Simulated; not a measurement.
# Charge state 0 of V_Al in SrAl2S4 (Cccm)

Wanted: the geometry of V_Al at charge 0 in SrAl2S4 (Cccm), and the states that it brings. We take a cell of 56 host atoms with 1 Al taken out.

Main program and level: unnamed code; plane-wave PAW DFT, PBEsol; relaxation and single points of a defect supercell.

## Step 1: Set-up

The cell holds 55 atoms: 8 Sr, 15 Al and 32 S. Its edges and angles: a = 14.695 Å, b = 11.978 Å, c = 11.937 Å, α = 75.8°, β = 52.2°, γ = 52.0°. It derives from SrAl2S4 (space group Cccm). Nearest the centre at fractional (0.619, 0.381, 0.620): S30 at 2.25 Å, S47 at 2.27 Å, S53 at 2.27 Å, S27 at 2.29 Å, Al13 at 2.95 Å, Al14 at 2.98 Å, S25 at 3.71 Å, Sr4 at 3.76 Å.

Known beforehand: the electronic dielectric constant, (5.15, 4.65, 4.64), and the static one, (9.32, 8.46, 7.92), computed on the host (DFPT, PBEsol).

The cell's shortest repeat is 11.8 Å.

Spin is on, and the cell's moment is fixed at 3 μB.

## Step 2: Relaxing the atoms, PBEsol

Random displacements of about 0.05 Å break the site symmetry at the start, so that the relaxation can reach a distorted minimum if there is one. Forces are taken at one point at (¼, ¼, ¼). The moment is locked at 3 μB to get this spin state; other moments, where tried, are runs of their own.

Contents of q0_M3.relax/input.yaml:

```yaml
crystal:
  lattice:
    - [0.0, 10.36681709, 10.41477452]
    - [5.91708563, 0.0, 10.41477452]
    - [5.91708563, 10.36681709, 0.0]
  atoms:
    - { symbol: Sr, position: [0.375, 0.875, 0.125] }
    - { symbol: Sr, position: [0.375, 0.875, 0.625] }
    - { symbol: Sr, position: [0.875, 0.375, 0.125] }
    - { symbol: Sr, position: [0.875, 0.375, 0.625] }
    - { symbol: Sr, position: [0.125, 0.625, 0.375] }
    - { symbol: Sr, position: [0.125, 0.625, 0.875] }
    - { symbol: Sr, position: [0.625, 0.125, 0.375] }
    - { symbol: Sr, position: [0.625, 0.125, 0.875] }
    - { symbol: Al, position: [0.11860939, 0.88139061, 0.11981368] }
    - { symbol: Al, position: [0.11860939, 0.88139061, 0.61981368] }
    - { symbol: Al, position: [0.61860939, 0.38139061, 0.11981368] }
    - { symbol: Al, position: [0.38139061, 0.61860939, 0.38018632] }
    - { symbol: Al, position: [0.38139061, 0.61860939, 0.88018632] }
    - { symbol: Al, position: [0.88139061, 0.11860939, 0.38018632] }
    - { symbol: Al, position: [0.88139061, 0.11860939, 0.88018632] }
    - { symbol: Al, position: [0.36981368, 0.13018632, 0.36860939] }
    - { symbol: Al, position: [0.36981368, 0.13018632, 0.86860939] }
    - { symbol: Al, position: [0.86981368, 0.63018632, 0.36860939] }
    - { symbol: Al, position: [0.86981368, 0.63018632, 0.86860939] }
    - { symbol: Al, position: [0.13018632, 0.36981368, 0.13139061] }
    - { symbol: Al, position: [0.13018632, 0.36981368, 0.63139061] }
    - { symbol: Al, position: [0.63018632, 0.86981368, 0.13139061] }
    - { symbol: Al, position: [0.63018632, 0.86981368, 0.63139061] }
    - { symbol: S, position: [0.32363615, 0.67636385, 0.09106717] }
    - { symbol: S, position: [0.32363615, 0.67636385, 0.59106717] }
    - { symbol: S, position: [0.82363615, 0.17636385, 0.09106717] }
    - { symbol: S, position: [0.82363615, 0.17636385, 0.59106717] }
    - { symbol: S, position: [0.17636385, 0.82363615, 0.40893283] }
    - { symbol: S, position: [0.17636385, 0.82363615, 0.90893283] }
    - { symbol: S, position: [0.67636385, 0.32363615, 0.40893283] }
    - { symbol: S, position: [0.67636385, 0.32363615, 0.90893283] }
    - { symbol: S, position: [0.34106717, 0.15893283, 0.07363615] }
    - { symbol: S, position: [0.34106717, 0.15893283, 0.57363615] }
    - { symbol: S, position: [0.84106717, 0.65893283, 0.07363615] }
    - { symbol: S, position: [0.84106717, 0.65893283, 0.57363615] }
    - { symbol: S, position: [0.15893283, 0.34106717, 0.42636385] }
    - { symbol: S, position: [0.15893283, 0.34106717, 0.92636385] }
    - { symbol: S, position: [0.65893283, 0.84106717, 0.42636385] }
    - { symbol: S, position: [0.65893283, 0.84106717, 0.92636385] }
    - { symbol: S, position: [0.41743096, 0.91743096, 0.33256904] }
    - { symbol: S, position: [0.41743096, 0.91743096, 0.83256904] }
    - { symbol: S, position: [0.91743096, 0.41743096, 0.33256904] }
    - { symbol: S, position: [0.91743096, 0.41743096, 0.83256904] }
    - { symbol: S, position: [0.08256904, 0.08256904, 0.16743096] }
    - { symbol: S, position: [0.08256904, 0.08256904, 0.66743096] }
    - { symbol: S, position: [0.58256904, 0.58256904, 0.16743096] }
    - { symbol: S, position: [0.58256904, 0.58256904, 0.66743096] }
    - { symbol: S, position: [0.08256904, 0.58256904, 0.16743096] }
    - { symbol: S, position: [0.08256904, 0.58256904, 0.66743096] }
    - { symbol: S, position: [0.58256904, 0.08256904, 0.16743096] }
    - { symbol: S, position: [0.58256904, 0.08256904, 0.66743096] }
    - { symbol: S, position: [0.41743096, 0.41743096, 0.33256904] }
    - { symbol: S, position: [0.41743096, 0.41743096, 0.83256904] }
    - { symbol: S, position: [0.91743096, 0.91743096, 0.33256904] }
    - { symbol: S, position: [0.91743096, 0.91743096, 0.83256904] }
  host:
    repeats: [1, 1, 1]
    atoms:
      - { symbol: Sr, position: [0.375, 0.875, 0.125] }
      - { symbol: Sr, position: [0.375, 0.875, 0.625] }
      # ... 54 more atoms of the perfect host
basis:
  ecutwfc: 420
  xc_grid: 2
hamiltonian:
  xc: pbesol
kpoints:
  mp_grid: { grid: [1, 1, 1], shift: [0.25, 0.25, 0.25] }
magnetization:
  spin_polarized: true
  initial_magnetization: 3
  spin_locking: { lock_magnetization: hard }
scf:
  occupations: { method: fixed }
  max_iter: 100
output:
  forces: true
  charged_corrections:
    epsilon: [5.15, 4.65, 4.64]
    static_epsilon: [9.32, 8.46, 7.92]
    defect_position: [0.619155, 0.380845, 0.62021]
relax:
  f_tol: 0.02
  max_steps: 80
  random_displacement: { amplitude: 0.05, seed: 4407 }
checkpoint:
  write: "../q0_M3.relax.run"
  compress: false
  write_wavefunctions: true
  write_every: 100000
```

Started as:

```
> dft run input.yaml --threads 8 --pin off --max-ram 22609MiB --backend cpu --events-out ev --progress --plain --runs-dir out
```

Numbers of over 12 decimals in the logs are rounded to 6 here.

Log:

```text
[... repeated set-up lines and file paths are left out, and long positions are rounded to six places ...]
Engine: dft, aarch64-unknown-linux-gnu
Pseudopotentials: kind: paw
Pseudopotential: Sr, paw, valence charge 10, recommended cutoff 420 eV (normal), Sr.paw
Pseudopotential: Al, paw, valence charge 3, recommended cutoff 420 eV (normal), Al.paw
Pseudopotential: S, paw, valence charge 6, recommended cutoff 420 eV (normal), S.paw
Functional definition: PBEsol
  exchange = pbesol_x
  correlation = pbesol_c
Crystal: 55 atoms, lattice volume = 1277.713 Å³
Basis set: ecut = 420 eV, 24919 PW (Γ), exchange–correlation on 200×162×160 points (8 copies of the dense FFT grid, shifted against one another)
Bands: 215, of which v1, the nominal top of the filled ones, is band 159 counted from 1 (158 counted from 0)
Symmetry: 1 space group operations
k-points: 1
Non-local potential: Sr, projectors of the file, l = 0: 3, l = 1: 2, l = 2: 2
Non-local potential: Al, projectors of the file, l = 0: 2, l = 1: 2, l = 2: 1
Non-local potential: S, projectors of the file, l = 0: 2, l = 1: 2, l = 2: 2
PAW form: soft (Blöchl's): semilocal exchange-correlation on the pseudo side does not see the compensation charge
PAW frozen core: Sr, regenerated for the run's functional, and the local potential with it (the file was generated under x = pbe(κ = 0.804, μ = 0.219515), c = pbe(β = 0.066725))
PAW frozen core: Al, regenerated for the run's functional, and the local potential with it (the file was generated under x = pbe(κ = 0.804, μ = 0.219515), c = pbe(β = 0.066725))
PAW frozen core: S, regenerated for the run's functional, and the local potential with it (the file was generated under x = pbe(κ = 0.804, μ = 0.219515), c = pbe(β = 0.066725))
PAW one-centre angular grid: Sr, 110 points (default); XC on 64 Gauss nodes
PAW one-centre angular grid: Al, 110 points (default); XC on 64 Gauss nodes
PAW one-centre angular grid: S, 110 points (default); XC on 64 Gauss nodes
Initial density: superposition of atomic densities (chi_scale 0.1, normalization cell, long waves kept (reshape's long-wave potential 0.05 eV rms))
Starting moments: Σ|m| = 3 μB on 55 of 55 sites
Initial wavefunctions: pseudopotential atomic-orbital guess
Functional: x = pbesol(κ = 0.804, μ = 0.123457), c = pbesol(β = 0.046)
SCF iter   1: F=—  HF=-64208.915744 eV  |F-HF|=—  |Δ(HF+E_count)|=         —  Δρ=2.11e-2 (↑1.80e-2 ↓2.11e-2)  dr2=3.09e1  dr2_m=4.39e-1  M=3.000 μB ∫|m|=3.037 μB  β_m=0.30  ethr=3.10e-3  ⟨swp⟩=9.0  Hψ=1504  notcnv=0  defer=106
preconditioner: auto → Resta (q_TF=auto, 2.163 Å⁻¹)  ε∞=4.0  [insulator: Δε(μ)=0.584 eV  Ē_g=9.503 eV  n_scr=192 (ndim 8)  ℏωp=16.5 eV  f_vac=0.000  ε∞_Penn≈4.0]
spin=Collinear: Resta preconditioning applied to the charge; magnetization (m = ρ↑ − ρ↓) channel mixes plain (no charge-response kernel on spin).
SCF iter   2: F=—  HF=-64203.320721 eV  |F-HF|=—  |Δ(HF+E_count)|=    5.60e0  Δρ=1.48e-2 (↑1.30e-2 ↓1.48e-2)  dr2=1.56e1  dr2_m=2.32e-1  M=3.000 μB ∫|m|=3.037 μB  β_m=0.65  ethr=3.10e-3  ⟨swp⟩=3.0  Hψ=757  notcnv=0  defer=107
SCF iter   3: F=—  HF=-64197.833534 eV  |F-HF|=—  |Δ(HF+E_count)|=    5.49e0  Δρ=3.07e-3 (↑2.37e-3 ↓3.07e-3)  dr2=5.82e-1  dr2_m=9.69e-3  M=3.000 μB ∫|m|=3.138 μB  β_m=0.71  ethr=3.10e-3  ⟨swp⟩=4.0  Hψ=672  notcnv=0  defer=106
SCF iter   4: F=—  HF=-64197.841329 eV  |F-HF|=—  |Δ(HF+E_count)|=   7.80e-3  Δρ=1.93e-3 (↑1.05e-3 ↓1.93e-3)  dr2=2.20e-1  dr2_m=6.42e-3  M=3.000 μB ∫|m|=3.124 μB  β_m=0.70  ethr=1.83e-4  ⟨swp⟩=3.5  Hψ=658  notcnv=0  defer=109
SCF iter   5: F=—  HF=-64197.841014 eV  |F-HF|=—  |Δ(HF+E_count)|=   3.15e-4  Δρ=4.38e-4 (↑3.91e-4 ↓4.38e-4)  dr2=1.79e-2  dr2_m=1.37e-4  M=3.000 μB ∫|m|=3.126 μB  β_m=0.74  ethr=6.94e-5  ⟨swp⟩=3.0  Hψ=537  notcnv=0  defer=109
SCF iter   6: F=—  HF=-64197.851938 eV  |F-HF|=—  |Δ(HF+E_count)|=   1.09e-2  Δρ=1.75e-4 (↑1.52e-4 ↓1.75e-4)  dr2=3.15e-3  dr2_m=2.73e-5  M=3.000 μB ∫|m|=3.128 μB  β_m=0.87  ethr=5.66e-6  ⟨swp⟩=3.5  Hψ=538  notcnv=0  defer=109
SCF iter   7: F=—  HF=-64197.858483 eV  |F-HF|=—  |Δ(HF+E_count)|=   6.54e-3  Δρ=8.65e-5 (↑5.68e-5 ↓8.65e-5)  dr2=7.31e-4  dr2_m=9.53e-6  M=3.000 μB ∫|m|=3.128 μB  β_m=0.88  ethr=9.94e-7  ⟨swp⟩=3.0  Hψ=624  notcnv=0  defer=109
SCF iter   8: F=—  HF=-64197.859480 eV  |F-HF|=—  |Δ(HF+E_count)|=   9.97e-4  Δρ=5.61e-5 (↑2.67e-5 ↓5.61e-5)  dr2=2.26e-4  dr2_m=5.11e-6  M=3.000 μB ∫|m|=3.128 μB  β_m=0.80  ethr=2.31e-7  ⟨swp⟩=2.5  Hψ=626  notcnv=0  defer=109
SCF iter   9: F=—  HF=-64197.859573 eV  |F-HF|=—  |Δ(HF+E_count)|=   9.24e-5  Δρ=1.56e-5 (↑1.26e-5 ↓1.56e-5)  dr2=1.78e-5  dr2_m=2.85e-7  M=3.000 μB ∫|m|=3.128 μB  β_m=0.90  ethr=7.14e-8  ⟨swp⟩=2.0  Hψ=536  notcnv=0  defer=109
SCF iter  10: F=-64197.859608 eV  HF=-64197.859607 eV  |F-HF|=1.10e-6  |Δ(HF+E_count)|=   3.40e-5  Δρ=4.39e-6 (↑4.28e-6 ↓4.39e-6)  dr2=1.62e-6  dr2_m=8.22e-9  M=3.000 μB ∫|m|=3.127 μB  ethr=3.15e-9  ⟨swp⟩=4.0  Hψ=1215  notcnv=0
SCF 1 converged in 10 iterations: F = -64197.859608 eV  dr2 = 1.62e-6
  greatest PAW one-centre occupation: 0.986 electrons in one spin orbital (limit 2), on the Sr atom at site 7 (counted from 0), in its partial waves of l = 0
relax step   1: F+E_penalty+E_count = -64197.85960787 eV  Δ(F+E_penalty+E_count) = +0.000e0 eV  max|allowed force component| = 1.171e0 eV/Å  Δτ_max = 0.0000 Å  (10 SCF iters, dr2 threshold 1.00e-5 eV, accepted)
[... the SCF cycles and remarks between the steps are left out from here to the last step ...]
relax step   2: F+E_penalty+E_count = -64198.27357389 eV  Δ(F+E_penalty+E_count) = -4.140e-1 eV  max|allowed force component| = 5.953e-1 eV/Å  Δτ_max = 0.1329 Å  (6 SCF iters, dr2 threshold 8.57e-5 eV, accepted)
relax step   3: F+E_penalty+E_count = -64198.42522784 eV  Δ(F+E_penalty+E_count) = -1.517e-1 eV  max|allowed force component| = 1.643e-1 eV/Å  Δτ_max = 0.0741 Å  (6 SCF iters, dr2 threshold 2.21e-5 eV, accepted)
relax step   4: F+E_penalty+E_count = -64198.43649560 eV  Δ(F+E_penalty+E_count) = -1.127e-2 eV  max|allowed force component| = 1.110e-1 eV/Å  Δτ_max = 0.2000 Å  (8 SCF iters, dr2 threshold 2.06e-6 eV, accepted)
relax step   5: F+E_penalty+E_count = -64198.44441234 eV  Δ(F+E_penalty+E_count) = -7.917e-3 eV  max|allowed force component| = 2.307e-2 eV/Å  Δτ_max = 0.0746 Å  (7 SCF iters, dr2 threshold 9.39e-7 eV, accepted)
relax step   6: F+E_penalty+E_count = -64198.44421177 eV  Δ(F+E_penalty+E_count) = +2.006e-4 eV  max|allowed force component| = 3.123e-2 eV/Å  Δτ_max = 0.0841 Å  (9 SCF iters, rejected (line search))
SCF iter   1: F=—  HF=-64198.442413 eV  |F-HF|=—  |Δ(HF+E_count)|=         —  Δρ=6.96e-4 (↑3.51e-4 ↓6.96e-4)  dr2=5.92e-3  dr2_m=2.07e-3  M=3.000 μB ∫|m|=3.125 μB  β_m=0.30  ethr=1.87e-5  ⟨swp⟩=5.5  Hψ=801  notcnv=0  defer=109
SCF iter   2: F=—  HF=-64198.443112 eV  |F-HF|=—  |Δ(HF+E_count)|=   6.99e-4  Δρ=5.00e-4 (↑2.58e-4 ↓5.00e-4)  dr2=2.72e-3  dr2_m=1.13e-3  M=3.000 μB ∫|m|=3.125 μB  β_m=0.65  ethr=1.87e-6  ⟨swp⟩=2.0  Hψ=548  notcnv=0  defer=108
SCF iter   3: F=—  HF=-64198.444299 eV  |F-HF|=—  |Δ(HF+E_count)|=   1.19e-3  Δρ=5.65e-5 (↑4.33e-5 ↓5.65e-5)  dr2=7.53e-5  dr2_m=1.50e-5  M=3.000 μB ∫|m|=3.125 μB  β_m=0.70  ethr=8.59e-7  ⟨swp⟩=2.0  Hψ=635  notcnv=0  defer=108
SCF iter   4: F=—  HF=-64198.445380 eV  |F-HF|=—  |Δ(HF+E_count)|=   1.08e-3  Δρ=2.31e-5 (↑1.61e-5 ↓2.31e-5)  dr2=2.21e-5  dr2_m=2.16e-6  M=3.000 μB ∫|m|=3.125 μB  β_m=0.70  ethr=2.37e-8  ⟨swp⟩=2.0  Hψ=613  notcnv=0  defer=105
SCF iter   5: F=—  HF=-64198.445384 eV  |F-HF|=—  |Δ(HF+E_count)|=   3.52e-6  Δρ=7.76e-6 (↑6.08e-6 ↓7.76e-6)  dr2=3.09e-6  dr2_m=2.59e-7  M=3.000 μB ∫|m|=3.125 μB  β_m=0.68  ethr=6.96e-9  ⟨swp⟩=2.0  Hψ=554  notcnv=0  defer=105
SCF iter   6: F=—  HF=-64198.445384 eV  |F-HF|=—  |Δ(HF+E_count)|=   4.50e-7  Δρ=2.65e-6 (↑2.49e-6 ↓2.65e-6)  dr2=2.51e-7  dr2_m=3.52e-8  M=3.000 μB ∫|m|=3.125 μB  β_m=0.81  ethr=9.76e-10  ⟨swp⟩=2.0  Hψ=550  notcnv=0  defer=105
SCF iter   7: F=—  HF=-64198.445384 eV  |F-HF|=—  |Δ(HF+E_count)|=   1.88e-7  Δρ=1.29e-6 (↑8.38e-7 ↓1.29e-6)  dr2=1.15e-7  dr2_m=3.86e-9  M=3.000 μB ∫|m|=3.125 μB  β_m=0.76  ethr=3.15e-11  ⟨swp⟩=4.0  Hψ=1239  notcnv=0
SCF iter   8: F=-64198.445384 eV  HF=-64198.445384 eV  |F-HF|=2.23e-9  |Δ(HF+E_count)|=   1.51e-8  Δρ=3.49e-7 (↑2.60e-7 ↓3.49e-7)  dr2=7.04e-9  dr2_m=2.47e-10  M=3.000 μB ∫|m|=3.125 μB  ethr=3.15e-11  ⟨swp⟩=3.5  Hψ=1042  notcnv=0
SCF 7 converged in 8 iterations: F = -64198.445384 eV  dr2 = 7.04e-9
relax step   7: F+E_penalty+E_count = -64198.44538417 eV  Δ(F+E_penalty+E_count) = -9.718e-4 eV  max|allowed force component| = 1.288e-2 eV/Å  Δτ_max = 0.0341 Å  (8 SCF iters, accepted)
NSCF: frozen V_eff on 1 k-points
the band table was solved once a step of the walk had ended and its energy, with any forces and stress, was formed, with the checks that follow a solve (2429 applications of the Hamiltonian). They found nothing against the state; [...]
SCF converged after 8 iterations
Stability checked in part: among states of this total moment the steps that led to this state did not find it unstable. No probe was made; neither looks for a lower state of another moment (fixed_total_moment; see scf.lower_state_search)
Magnetization: 3.0000 μB (160.0000 up, 157.0000 down)
Absolute magnetization: 3.1213 μB (∫|ρ↑−ρ↓|, with the PAW one-centre terms)
Spin contamination: 0.0078 ħ² per cell (⟨S²⟩ above its minimum at these occupations)
Per-site moments (μB) at R_I (Å): [(0.000565167, 1.266299), (0.00198177, 1.252773), (0.00251187, 1.263539), [... 52 left out ...]
Free energy (F): -64198.445384 eV
Harris-Foulkes:  -64198.445384 eV  (|F-HF|=2.23e-9)
Internal energy: -64198.445384 eV  (E = F + TS)
E sigma→0 (E₀):  -64198.445384 eV
Fermi energy:    4.274682 (↑ 4.274682, ↓ 4.162470) eV
--- Per-component energies (eV) ---
  E_band       = -1029.180301
  E_kinetic    = 5748.408091
  E_local      = -10335.115360  (includes V_loc(G=0)·N_el)
  E_nonlocal   = 2693.016964
  E_hartree    = 2978.624808
  E_xc         = -5055.079005
  E_vxc        = -4544.552697  (∫ρ·V_xc dr)
  E_paw        = -46672.134818  (= ΣΔE_a)
  E_vpaw       = -548.186887  (= ΣTr[D̂ρ^β])
  E_aug_tail   = 0.000003  (compensation charges beyond the density's cutoff)
  E_ewald      = -13559.510309
  E_core_change = 3.344242  (= ΣΔE_core)
  E_smearing   = -0.000000  (= −TS)
  E_closure    = 0.000000  (closes the sum)
  Σ components = -64198.445384   (vs F -64198.445384, Δ=0.00e0)
--- Forces (eV/Å), atoms counted from 1 ---
  atom   1  Sr    -0.00052911    -0.00078592    -0.00277970
  atom   2  Sr     0.00077890     0.00405621    -0.00392313
  [... 1 atom left out ...]
  atom   4  Sr    -0.00003745    -0.00536809    -0.01015967
  [... 3 atoms left out ...]
  atom   8  Sr     0.00029059     0.00151279     0.00169227
  [... 4 atoms left out ...]
  atom  13  Al     0.00176239     0.00004842     0.00611127
  atom  14  Al     0.00059895     0.00547095     0.00093798
  [... 10 atoms left out ...]
  atom  25  S      0.00588747    -0.00415562    -0.00030303
  [... 1 atom left out ...]
  atom  27  S     -0.00278398    -0.00287524     0.00204609
  [... 2 atoms left out ...]
  atom  30  S      0.00285334    -0.00400121     0.00163618
  [... 11 atoms left out ...]
  atom  42  S     -0.00553470    -0.00041279    -0.00098384
  [... 4 atoms left out ...]
  atom  47  S     -0.00185488     0.00195388    -0.00190239
  [... 5 atoms left out ...]
  atom  53  S      0.00290193    -0.00223588    -0.00464391
  [... 2 atoms left out ...]
  max |Σ_I F_I| component: 4.85e-5 eV/Å
--- Band table (eV) ---
  k-point 0 ↑: bands = ["-29.2522", "-29.2298", "-29.2249", "-29.2227", [... 207 left out ...] "10.5065", "10.5953", "10.6454", "10.6803"]
  k-point 0 ↓: bands = ["-29.2520", "-29.2295", "-29.2233", "-29.2214", [... 207 left out ...] "10.5370", "10.6301", "10.6651", "10.7017"]
--- Relaxed structure (7 steps of the walk, 6 accepted, 0 SCFs on fresh bases) ---
  F+E_penalty+E_count = -64198.44538417 eV   max|allowed force component| = 1.288e-2 eV/Å
  atoms:
    - { symbol: Sr, position: [0.377001, 0.874111, 0.123569] }
    - { symbol: Sr, position: [0.378072, 0.870624, 0.622106] }
    [... 1 atom left out ...]
    - { symbol: Sr, position: [0.871538, 0.375735, 0.624501] }
    [... 3 atoms left out ...]
    - { symbol: Sr, position: [0.624489, 0.130123, 0.871125] }
    [... 4 atoms left out ...]
    - { symbol: Al, position: [0.383898, 0.614132, 0.877667] }
    - { symbol: Al, position: [0.882827, 0.119650, 0.380972] }
    [... 10 atoms left out ...]
    - { symbol: S, position: [0.320251, 0.679780, 0.592689] }
    [... 1 atom left out ...]
    - { symbol: S, position: [0.820326, 0.182158, 0.591702] }
    [... 2 atoms left out ...]
    - { symbol: S, position: [0.679842, 0.323670, 0.413522] }
    [... 11 atoms left out ...]
    - { symbol: S, position: [0.920747, 0.417690, 0.328913] }
    [... 4 atoms left out ...]
    - { symbol: S, position: [0.585008, 0.568959, 0.661371] }
    [... 5 atoms left out ...]
    - { symbol: S, position: [0.409222, 0.419380, 0.841485] }
    [... 2 atoms left out ...]
```

Elapsed: 2.1 min, on 8 threads of Arm Neoverse V2, shared host; peak memory 3.2 GiB; 12 min of CPU time.

Step by step:

| step | energy less that of the first step (eV) | largest force component (eV/Å) |
| --- | --- | --- |
| 1 | 0.0000 | 1.1712 |
| 2 | -0.4140 | 0.5953 |
| 3 | -0.5656 | 0.1643 |
| 4 | -0.5769 | 0.1110 |
| 5 | -0.5848 | 0.0231 |
| 6 | -0.5846 | 0.0312 |
| 7 | -0.5858 | 0.0129 |

Relaxation step 6 was tried and not accepted.

The atoms that moved most (Å, from the sites as typed, ahead of the random displacement, the mean shift of all atoms taken out):

| atom | dx | dy | dz | length |
| --- | --- | --- | --- | --- |
| S47 | -0.116 | -0.039 | -0.124 | 0.174 |
| S53 | 0.065 | 0.006 | -0.073 | 0.098 |
| S30 | 0.028 | 0.083 | 0.029 | 0.092 |
| S48 | -0.067 | 0.014 | 0.035 | 0.077 |
| S26 | 0.068 | 0.032 | 0.002 | 0.076 |
| S41 | -0.058 | 0.005 | -0.024 | 0.063 |
| Sr8 | 0.008 | -0.047 | 0.040 | 0.062 |
| Sr4 | 0.002 | -0.042 | -0.036 | 0.056 |

The largest force component ends at 0.0129 eV/Å, within the tolerance of 0.02 eV/Å. The energy fell by 0.59 eV, counted from the randomly displaced start.

The atoms nearest to the centre after the run:

| atom | distance (Å) |
| --- | --- |
| S47 | 2.101 |
| S30 | 2.169 |
| S27 | 2.247 |
| S53 | 2.359 |
| Al13 | 2.913 |
| Al14 | 2.974 |
| Sr8 | 3.693 |
| Sr4 | 3.710 |
| S25 | 3.737 |

(Part 1 of 2 ends here.)

[Logs are printed without paths, hosts, clocks, repeated set-up lines and the standing remarks that a program may print on its own settings, such as how far it seeks lower states.]

[Hosts, paths, dates, database ids (printed as entryN), source tags and the programs' standing remarks are cut or masked in the printed files.]

[A defect's name tells the site on which it was built; relaxed atoms can leave that site.]

[For some hosts the program warned that the k-mesh of the response run may be too coarse for force constants and the static dielectric constant; such warnings are not shown here.]
